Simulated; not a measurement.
# H_O (+1) in a 80-atom cell of In2O3 (R-3c), part 2 of 2

One charge state (+1) of a hydrogen on a lattice site in In2O3 (R-3c), run in a cell of 80 host atoms with 1 O taken out and 1 H put in.

Plane-wave PAW DFT, r2SCAN; relaxation and single points of a defect supercell at fixed charge in a uniform background.

So far: The starting structure; Relaxing the atoms, r2SCAN.

## Step 3: Single point

Level of this step: plane-wave PAW DFT, r2SCAN; single point of a charged defect supercell on the structure relaxed with r2SCAN; PAW set soft_1.

The relaxed structure is kept and the sampling changed to a 2×2×2 shifted mesh. This run also reports how far each state near the gap is spread.

The sampling is now a 2×2×2 shifted mesh.

The input, qp1.point/input.yaml:

```yaml
crystal:
  checkpoint: "../qp1.relax.run"
  host: checkpoint
total_charge: 1
basis:
  ecutwfc: 500
  xc_grid: 2
hamiltonian:
  xc: r2scan
  pseudopotentials: { kind: paw, paw: { folder: soft_1 } }
kpoints:
  mp_grid: { grid: [2, 2, 2], shift: [0.5, 0.5, 0.5] }
scf:
  occupations: { method: fermi_dirac, width: 0.01 }
  max_iter: 100
output:
  forces: true
  eigenvalues: true
  charged_corrections:
    epsilon: [5.22, 5.22, 4.98]
    static_epsilon: [12.14, 12.14, 15.15]
    defect_position: [0.523294, 0.375, 0.726706]
  eigenstates: { localisation: true }
  populations: true
  band_densities: [{ bands: [v1, v1] }, { bands: [c1, c1] }]
  write_density: true
  write_potential: true
  volumetric_format: npy
checkpoint:
  read: "../qp1.relax.run"
  write: "../qp1.point.run"
  compress: false
  write_wavefunctions: false
  write_every: 100000
```

The run is started by

```sh
$ dft run input.yaml --threads 4 --pin off --max-ram 15073MiB --backend cpu --events-out ev --progress --plain --runs-dir out
```

Numbers of over 12 decimals in the logs are rounded to 6 here.

The log of the run:

```text
[...]
crystal.checkpoint: the structure is that of <dir>, a `relax` run, at its step 5: its result, under r2scan at a charge of 1 e; 80 atoms read, 0 with a starting moment; crystal.structure_sha256 for this input is
[...]
Crystal: 80 atoms, lattice volume = 1020.616 Å³
Basis set: ecut = 500 eV, 25859 PW (Γ), exchange–correlation on 180×180×180 points (8 copies of the dense FFT grid, shifted against one another)
Bands: 429, of which v1, the nominal top of the filled ones, is band 349 counted from 1 (348 counted from 0)
Symmetry: 1 space group operations
[...]
k-points: 4 of 8 (time reversal used)
[...]
Stability of the state it starts from, as read at its close in the unpolarized treatment: not read negative (Ritz values of 1 − χ₀K, real part plus size of imaginary part, from 1.1 to 1.4, by its mixing steps under no symmetry)
[...]
SCF iter   7: F=-206350.544215 eV  HF=-206350.544215 eV  |F-HF|=2.40e-8  |Δ(HF+E_count)|=   6.03e-8  Δρ=2.27e-6  dr2=4.77e-8  dr2_τ=5.20e-9  ethr=1.43e-11  ⟨swp⟩=11.0  Hψ=10480  notcnv=0
SCF 1 converged in 7 iterations: F = -206350.544215 eV  dr2 = 4.77e-8
[...]
SCF converged after 7 iterations
Free energy (F): -206350.544215 eV
[...]
Internal energy: -206350.544215 eV  (E = F + TS)
E sigma→0 (E₀):  -206350.544215 eV
Fermi energy:    9.611690 eV
[...]
--- Forces (eV/Å), atoms counted from 1 ---
  atom   1  In    -0.00591349     0.00759994    -0.02052717
  atom   2  In     0.00995760    -0.00103648     0.01875046
  [... 3 atoms left out ...]
  atom   6  O     -0.00542231    -0.00568966     0.00208444
  [... 4 atoms left out ...]
  atom  11  In     0.00240058    -0.00629298     0.01720990
  atom  12  In     0.01365552     0.00564305    -0.02039508
  [... 5 atoms left out ...]
  atom  18  O      0.00001015     0.00753680    -0.00479527
  [... 18 atoms left out ...]
  atom  37  O      0.00339337    -0.00550675    -0.00871406
  atom  38  O      0.00312212     0.01476889     0.00381804
  [... 14 atoms left out ...]
  atom  53  In    -0.04340314     0.00454859     0.05416572
  [... 1 atom left out ...]
  atom  55  H     -0.00666643     0.00241409    -0.01354046
  [... 4 atoms left out ...]
  atom  60  O      0.00798688    -0.01673976     0.00553145
  [... 13 atoms left out ...]
  atom  74  In     0.03867767    -0.02972541    -0.03451213
  [... 6 atoms left out ...]
  max |Σ_I F_I| component: 8.14e-4 eV/Å
[...]
F Makov-Payne    = n/a  (the rows are of the electrons' constant alone; dft place-levels tells what screens the charge)
[...]
--- Band table (eV) ---
[...]
[... further k-points left out ...]
--- Löwdin populations: 80 sites ---
  site symbol       q [e]
     0     In     11.7325
     1     In     11.7311
  [... 3 atoms left out ...]
     5      O      6.7739
  [... 4 atoms left out ...]
    10     In     11.7565
    11     In     11.7564
  [... 5 atoms left out ...]
    17      O      6.7726
  [... 18 atoms left out ...]
    36      O      6.7740
    37      O      6.7726
  [... 14 atoms left out ...]
    52     In     11.8074
  [... 1 atom left out ...]
    54      H      1.2201
  [... 4 atoms left out ...]
    59      O      6.7789
  [... 13 atoms left out ...]
    73     In     11.8073
  [... 6 atoms left out ...]
  spilling = 0.003637 (of n_electrons = 698.000000)
--- Band densities, each state counted as filled ---
  window                                       electrons  max residual (eV)  cut levels
  bands: [v1, v1]                               2.000000             3.4e-9           0
  bands: [c1, c1]                               2.000000             1.4e-4           0
```

It took 3.4 min on 4 threads of Arm Neoverse V2, shared host; peak memory 9.4 GiB.

Under r2SCAN at a 2×2×2 shifted mesh the largest force component on this structure is 0.05 eV/Å.

States next to the filling edge at the first k-point, on the run's own zero (eigenstates.tsv). The participation number counts the atoms that a state is spread over, of 80; bands count from 0.

| spin | band | energy (eV) | occupation | participation | largest share on | share |
| --- | --- | --- | --- | --- | --- | --- |
| both | 343 | 8.331 | 2.00 | 44.6 | O45 | 0.04 |
| both | 344 | 8.348 | 2.00 | 40.8 | O58 | 0.05 |
| both | 345 | 8.356 | 2.00 | 39.4 | O25 | 0.05 |
| both | 346 | 8.379 | 2.00 | 45.2 | O67 | 0.04 |
| both | 347 | 8.383 | 2.00 | 36.0 | O46 | 0.05 |
| both | 348 | 8.399 | 2.00 | 36.7 | O49 | 0.05 |
| both | 349 | 10.810 | 0.00 | 78.1 | H55 | 0.03 |
| both | 350 | 12.429 | 0.00 | 69.5 | H55 | 0.03 |
| both | 351 | 12.925 | 0.00 | 17.9 | H55 | 0.13 |
| both | 352 | 13.206 | 0.00 | 26.8 | H55 | 0.09 |
| both | 353 | 13.740 | 0.00 | 48.7 | In11 | 0.05 |

Under r2SCAN at the first k-point of a 2×2×2 shifted mesh, the highest filled state is spread over 37 of 80 atoms, and the lowest empty one, 2.41 eV above it, is spread over 78 of 80 atoms.

Valence electrons by atom (Löwdin), nearest atoms first, with the excess over far atoms of the same element, which can also hold differences between inequivalent host sites (the log counts sites from 0):

| atom | distance from the centre (Å) | electrons | excess |
| --- | --- | --- | --- |
| H55 | 0.27 | 1.220 | - |
| In53 | 2.17 | 11.807 | 0.075 |
| In74 | 2.18 | 11.807 | 0.075 |
| In11 | 2.38 | 11.756 | 0.024 |
| In12 | 2.39 | 11.756 | 0.024 |
| O6 | 2.75 | 6.774 | -0.006 |
| O37 | 2.75 | 6.774 | -0.005 |
| O18 | 2.90 | 6.773 | -0.007 |

Smooth density of the highest filled band in the bc plane at fractional x = 0.523, through the centre, with atoms of O and In and H within 0.45 Å of it.

Ten steps, logarithmic in the rise over the least value, from '0' (0.000 Å⁻³) to '9' (0.062 Å⁻³), each cell a mean:
```
000000000001100000000000011221100
000000000000000000000000000111000
010000000000000000000000000000000
123210000000000012321000011210000
135541000011100012564200013553100
013553100123321001466410013687410
001354200013442100135420001488620
000123210002343100001210000257741
011100000000112100010000000023431
012210000000000000011000011000111
001210001121000000011000022210000
000000001222100000000000012321000
000000000011100000000000001221000
000000000000000000000000000000000
010000000000000001110000000000000
123210001222000012343100011210000
135642001356420012576420013554200
125774201369852102478741013698520
013565310147996311257752002599741
000233210014787410024442001368742
001101000001345411232111000124432
012210000110012201343100111101111
001210001221100000034200122210000
000000000122100000001100122321000
```
Columns run along b (11.6 Å), rows up along c (11.6 Å). Atoms in or near the plane, at fractional coordinates: O at (0.13, 0.27), O at (0.13, 0.77), O at (0.63, 0.27), O at (0.62, 0.77), In at (0.07, 0.07), O at (0.38, 0.23), In at (0.07, 0.57), H at (0.38, 0.70), In at (0.57, 0.07), O at (0.88, 0.23), O at (0.88, 0.73).

Smooth density of the lowest empty band in the bc plane at fractional x = 0.523, through the centre, with atoms of O and In and H within 0.45 Å of it.

Ten even steps from '0' (0.03 × 1e-2 Å⁻³) to '9' (2.84 × 1e-2 Å⁻³), each cell a mean:
```
000000000000000000000000000000000
000000000000000000000000000000000
000000000000001000000000000001110
000000000000000000000000000000110
001200000000000000010000000000000
001530000112210000012100000253000
000120000012552100002200000058200
000000000001243211100000000003200
000000000000011111110000000000000
000000000000000011100000000000000
010000000000000001110010000000000
000000000000000000111000000000000
000000000000000000000000000000000
000000000000000000000000000000000
000000000000000000000000000001110
000000000000000000000000000000110
000000000000000000000000000000000
001320000014300000023100000143000
000110000004861000002100000169400
010000000000242000000000000013300
000000000000000000000000000000000
100000000000000000000000000000000
110001000000000000100010000000000
011100000000000000010000000000000
```
Columns run along b (11.6 Å), rows up along c (11.6 Å). Atoms in or near the plane, at fractional coordinates: O at (0.13, 0.27), O at (0.13, 0.77), O at (0.63, 0.27), O at (0.62, 0.77), In at (0.07, 0.07), O at (0.38, 0.23), In at (0.07, 0.57), H at (0.38, 0.70), In at (0.57, 0.07), O at (0.88, 0.23), O at (0.88, 0.73).

Valence density in the bc plane at fractional x = 0.523, through the centre, with atoms of O and In and H within 0.45 Å of it. It is the smooth field of the valence electrons, not physical close to the nuclei.

Values in e/Å³, 13 rows by 16 columns, each cell a mean:
```
0.0 0.1 0.2 0.1 0.2 0.5 0.4 0.1 0.0 0.1 0.1 0.1 0.2 0.5 0.4 0.1
0.1 0.1 0.1 0.1 0.1 0.2 0.4 0.3 0.2 0.1 0.1 0.1 0.1 0.3 0.6 0.3
0.4 1.6 0.8 0.1 0.1 0.2 0.1 0.1 0.5 1.8 0.7 0.1 0.3 1.4 0.8 0.2
0.2 1.2 1.7 0.3 0.1 0.4 0.6 0.2 0.3 1.5 1.5 0.3 0.3 3.1 4.8 0.6
1.2 1.9 0.4 0.2 0.1 0.1 0.3 0.3 1.0 1.8 0.5 0.2 0.1 0.2 1.0 0.6
0.8 4.0 1.8 0.2 0.2 0.1 0.0 0.1 0.6 3.6 1.9 0.2 0.2 0.2 0.1 0.1
0.1 0.3 0.5 0.2 0.3 0.4 0.2 0.0 0.0 0.3 0.5 0.2 0.3 0.5 0.2 0.0
0.1 0.0 0.1 0.1 0.1 0.4 0.6 0.2 0.1 0.0 0.1 0.1 0.1 0.4 0.6 0.2
0.3 0.5 0.2 0.1 0.2 0.4 0.4 0.3 0.3 0.6 0.2 0.1 0.2 0.4 0.4 0.3
0.4 2.1 1.6 0.2 0.4 3.2 2.7 0.3 0.4 2.2 1.6 0.2 0.4 3.1 2.8 0.3
0.5 0.7 0.9 0.3 0.1 1.3 3.5 0.9 0.5 0.7 0.8 0.3 0.1 1.3 3.5 0.9
1.5 4.0 1.0 0.1 0.1 0.1 0.2 0.3 1.5 4.3 1.1 0.1 0.1 0.1 0.2 0.3
0.2 1.7 1.4 0.2 0.3 0.3 0.1 0.0 0.2 1.7 1.4 0.2 0.3 0.3 0.1 0.0
```
Columns run along b (11.6 Å), rows up along c (11.6 Å). Atoms in or near the plane, at fractional coordinates: O at (0.13, 0.27), O at (0.13, 0.77), O at (0.63, 0.27), O at (0.62, 0.77), In at (0.07, 0.07), O at (0.38, 0.23), In at (0.07, 0.57), H at (0.38, 0.70), In at (0.57, 0.07), O at (0.88, 0.23), O at (0.88, 0.73).

## Step 4: Results

| Quantity | Value |
| --- | --- |
| charge | +1 |
| total moment | none, the run has no spin polarisation |
| energy gained in the first finished relaxation of this state as set up | 1.67 eV, from the randomly displaced start |
| largest displacement from the ideal sites | 0.27 Å |
| neighbours of H55 | In 2.05, In 2.05, In 2.58, In 2.59, O 2.94, O 2.95, O 2.96, O 2.97, O 2.98, O 2.99 Å |
| move of H55 off its site | 0.27 Å |
| highest filled state at the first k-point | spread over 37 of 80 atoms |
| lowest empty state at the first k-point | 2.41 eV above it, spread over 78 of 80 atoms |

In words: At charge +1 the cell relaxes by 1.67 eV from its start (a figure that depends in part on that start) in its first finished relaxation; after the last one (r2SCAN) atoms stand up to 0.27 Å from the ideal sites; at the first k-point the highest filled state is spread over 37 of 80 atoms and the lowest empty one lies 2.41 eV above it. The energy fell by 1.673 eV from the randomly displaced start; against the sites as typed, H55 ends farthest off, by 0.27 Å, once the mean shift is taken out. Keep in mind: r2SCAN makes the gap too small and tends to spread out bound carriers; spin–orbit coupling, which can matter with heavy atoms, is left out.

[Logs are printed without paths, hosts, clocks, repeated set-up lines and the standing remarks that a program may print on its own settings, such as how far it seeks lower states.]

[Hosts, paths, dates, database ids (printed as entryN), source tags and the programs' standing remarks are cut or masked in the printed files.]

[A defect's name tells the site on which it was built; relaxed atoms can leave that site.]

[For some hosts the program warned that the k-mesh of the response run may be too coarse for force constants and the static dielectric constant; such warnings are not shown here.]
